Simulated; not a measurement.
# The (111) face of bcc Cs (12-atom slab): surface electronic structure, part 3 of 3

Aim: the bands that angle-resolved photoemission would see on the (111) face of bcc Cs (12-atom slab), and the vacuum level. Spin–orbit coupling is left out of the bands unless a step names it.

DFT, PBEsol, plane-wave PAW, default files, scalar-relativistic.

So far, work function, upper face (eV): step 3 (relaxation) 1.98.

**4. Layer-resolved bands, DOS and potential (continued)**

This run's widths, added to any smearing of the DOS itself: Gaussian 0.3 eV, Lorentzian 0.1 eV plus 0.05 an eV of depth. The intensity by binding energy, zero at the Fermi level; values in % of the maximum within 13 eV:

| binding energy (eV) | 21.2 eV | 40.8 eV | 400 eV | 1486.7 eV | 5414.7 eV |
| --- | --- | --- | --- | --- | --- |
| -1 | 0.0981 | 0.108 | 0.132 | 0.127 | 0.137 |
| 0 | 0.156 | 0.448 | 1.02 | 0.891 | 1.15 |
| 1 | 0.170 | 0.421 | 0.931 | 0.817 | 1.05 |
| 2 | 0.178 | 0.198 | 0.245 | 0.235 | 0.255 |
| 3 | 0.225 | 0.236 | 0.259 | 0.254 | 0.263 |
| 4 | 0.297 | 0.308 | 0.330 | 0.324 | 0.334 |
| 5 | 0.410 | 0.423 | 0.445 | 0.439 | 0.449 |
| 6 | 0.603 | 0.617 | 0.642 | 0.635 | 0.645 |
| 7 | 0.974 | 0.988 | 1.02 | 1.01 | 1.02 |
| 8 | 1.83 | 1.84 | 1.88 | 1.87 | 1.89 |
| 9 | 4.64 | 4.55 | 4.70 | 4.71 | 4.72 |
| 10 | 27.2 | 25.2 | 27.3 | 27.7 | 27.8 |
| 11 | 73.2 | 82.7 | 73.6 | 71.5 | 70.9 |
| 12 | - | 9.63 | 8.57 | 8.32 | 8.26 |
| 13 | - | 2.85 | 2.70 | 2.64 | 2.65 |
| 14 | - | 1.35 | 1.37 | 1.33 | 1.36 |
| 15 | - | 0.795 | 0.876 | 0.849 | 0.890 |
| 16 | - | 0.529 | 0.662 | 0.634 | 0.689 |
| 17 | - | 0.384 | 0.576 | 0.544 | 0.617 |
| 18 | - | 0.300 | 0.574 | 0.534 | 0.634 |
| 19 | - | 0.255 | 0.658 | 0.602 | 0.747 |
| 20 | - | 0.240 | 0.878 | 0.794 | 1.02 |
| 21 | - | 0.268 | 1.41 | 1.26 | 1.67 |
| 22 | - | 0.404 | 2.93 | 2.62 | 3.52 |
| 23 | - | 1.05 | 9.53 | 8.53 | 11.6 |
| 24 | - | 2.70 | 24.2 | 21.3 | 28.9 |
| 25 | - | 0.986 | 7.84 | 6.79 | 9.14 |
| 26 | - | 0.347 | 2.55 | 2.23 | 2.99 |

Maxima picked by a test of local sharpness, so broad peaks and shoulders can be missing; peaks within 0.45 eV of a curve's cut are left out. Valence peaks, by row:

| photon energy (eV) | binding energy (eV) | height (% of the maximum within 13 eV) | main shell | its share (%) |
| --- | --- | --- | --- | --- |
| 21.2 | 10.7 | 100 | Cs 5p | 100 |
| 40.8 | 10.75 | 100 | Cs 5p | 99.98 |
| 400 | 23.9 | 24.56 | Cs 5s | 99.66 |
| 400 | 10.7 | 100 | Cs 5p | 99.9 |
| 1487 | 23.9 | 21.74 | Cs 5s | 99.62 |
| 1487 | 10.65 | 100 | Cs 5p | 99.92 |
| 5415 | 23.9 | 29.47 | Cs 5s | 99.71 |
| 5415 | 10.65 | 100 | Cs 5p | 99.89 |

The planar mean, electrostatic potential oscillates, so the rows of the table below give means over windows of 2 Å about each position, cut where the curve ends. Its maxima inside the range that stand out by 2 % of the span (Å: eV): 8.7: -0.981, 10.9: 0.0207, 14.5: -0.505, 16.1: -0.503, 17.8: -0.505, 21.4: 0.0207, 23.6: -0.981. Its minima: 7.8: -1.27, 9.1: -1.11, 12.7: -0.899, 15.2: -0.647, 17.0: -0.647, 19.6: -0.899, 23.2: -1.11, 24.5: -1.27.

From the Fermi level. The planar mean, electrostatic potential by z; means over each step:

z (Å), planar mean, electrostatic potential (eV) and a bar from the least value:
```
        0       1.97 ##############################
        2       1.97 ##############################
        4       1.89 #############################
        6       0.56 ################
        8      -1.07 
       10      -0.62 #####
       12      -0.59 #####
       14      -0.63 #####
       16      -0.58 #####
       18      -0.61 #####
       20      -0.68 ####
       22      -0.48 ######
       24      -1.09 
       26       0.21 #############
       28       1.86 #############################
       30       1.97 ##############################
       32       1.97 ##############################
```

Sums over each group's atoms; left-over states aren't shared out by site. Site centres, by row:

| group | element | shell | occupied states | centre of occupied part (eV) | centre up to the window's top (eV) |
| --- | --- | --- | --- | --- | --- |
| layer 1 | Cs | 5s | 1.994 | -24.22 | -24.22 |
| layer 1 | Cs | 6s | 0.9264 | -0.8507 | -0.03627 |
| layer 1 | Cs | 5p | 5.983 | -11 | -11 |
| layer 2 | Cs | 5s | 1.991 | -23.97 | -23.97 |
| layer 2 | Cs | 6s | 1.023 | -1.063 | -0.2053 |
| layer 2 | Cs | 5p | 5.975 | -10.75 | -10.75 |
| layer 3 | Cs | 5s | 1.993 | -23.85 | -23.85 |
| layer 3 | Cs | 6s | 0.982 | -1.03 | -0.1795 |
| layer 3 | Cs | 5p | 5.976 | -10.63 | -10.63 |
| middle | Cs | 5s | 3.982 | -23.82 | -23.82 |
| middle | Cs | 6s | 1.979 | -1.086 | -0.2069 |
| middle | Cs | 5p | 11.95 | -10.61 | -10.61 |
| other layers | Cs | 5s | 13.94 | -23.9 | -23.9 |
| other layers | Cs | 6s | 6.935 | -1.057 | -0.1924 |
| other layers | Cs | 5p | 41.82 | -10.68 | -10.68 |

Recipe: projected DOS times atomic cross section and asymmetry factor (linear light, 54.7° from the polarisation), occupied states only, Fermi edge at 300 K, a Lorentzian width of 0.1 eV growing by 0.05 eV per eV of binding energy, and a resolution of 0.3 eV. Each atom is damped by exp[−depth/(λ cos θ)], θ = 0° from the normal, λ from the universal curve. Curves are cut 10 eV under the photon energy, above any shell that the free atom's threshold puts out of reach, or at the lower edge of the window: 11.2 eV at 21.2 eV, 26.2 eV at 40.8 eV, 26.2 eV at 400 eV, 26.2 eV at 1486.7 eV and 26.2 eV at 5414.7 eV. A star in tables and legends marks shells that hold the states left over by the projection (0.4 % of the filled ones), a stand-in for orbitals that the files don't project on. Matrix elements of the solid and inelastic losses aren't modelled, nor non-dipole terms, which matter above 3 keV.

How the area divides among the shells (%):

| shell | 21.2 eV | 40.8 eV | 400 eV | 1486.7 eV | 5414.7 eV |
| --- | --- | --- | --- | --- | --- |
| Cs 5s | 0.0 | 4.1 | 28.4 | 26.1 | 32.4 |
| Cs 5p | 99.9 | 95.5 | 70.7 | 73.1 | 66.6 |

Cross sections used, in Mb an electron:

| shell | 21.2 eV | 40.8 eV | 400 eV | 1486.7 eV | 5414.7 eV |
| --- | --- | --- | --- | --- | --- |
| Cs 5s | - | 0.043 | 0.010 | 0.0013 | 1.1e-4 |
| Cs 5p | 4.1 | 0.33 | 0.0084 | 0.0011 | 7.5e-5 |

Regions along c: top from 23.1 to 29.3 Å, middle from 13.9 to 18.4 Å.

The largest force component on a free atom is 0.012 eV/Å, so the atoms are at rest for these settings too. At the Fermi level the DOS is 16.29 states/eV a cell, and on the broadened curves Cs 6s holds 89 % of the total there.

**5. Summary of results**

- work function: 1.97 eV

In words: The Fermi level of the (111) face of bcc Cs (12-atom slab) lies 1.97 eV below the vacuum. Only the strongest levels a point were stored, too few to count surface states. At 21.2 eV the valence spectrum has its highest listed peak within 10.8 eV at 10.7 eV (Cs 5p). At 1486.7 eV the valence spectrum has its highest listed peak within 13 eV at 10.7 eV (Cs 5p). The shell named is the one with most of the intensity, cross sections included, not always the one with most states there. Spin–orbit coupling is left out, which matters for the heavy atoms here.

Measured cost of the runs behind these results (PBEsol, Cs, cutoff 420 eV), on shared hosts:

| run | atoms | k-mesh | hardware | wall time |
| --- | --- | --- | --- | --- |
| relaxation of atoms | 12 | 3×3×1 | 4 threads of AMD EPYC 7R13 (Zen 3) | 40 s |
| SCF, states at listed k-points, fields at the nuclei and DOS | 12 | 6×6×1 | 4 threads of AMD EPYC 7R13 (Zen 3) | 4.1 min |
| SCF | 1 | 6×6×6 | 4 threads of Intel Xeon 6975P-C (Granite Rapids) | 1.4 s |

[Logs are printed without paths, hosts, clocks, repeated set-up lines and the standing remarks that a program may print on its own settings, such as how far it seeks lower states.]

[Hosts, paths, dates, database ids (printed as entryN), source tags and the programs' standing remarks are cut or masked in the printed files.]

[Maps of the electrostatic potential energy from the program leave out the sawtooth potential of an applied field or a dipole correction, so their vacuum need not be flat; work functions include it.]
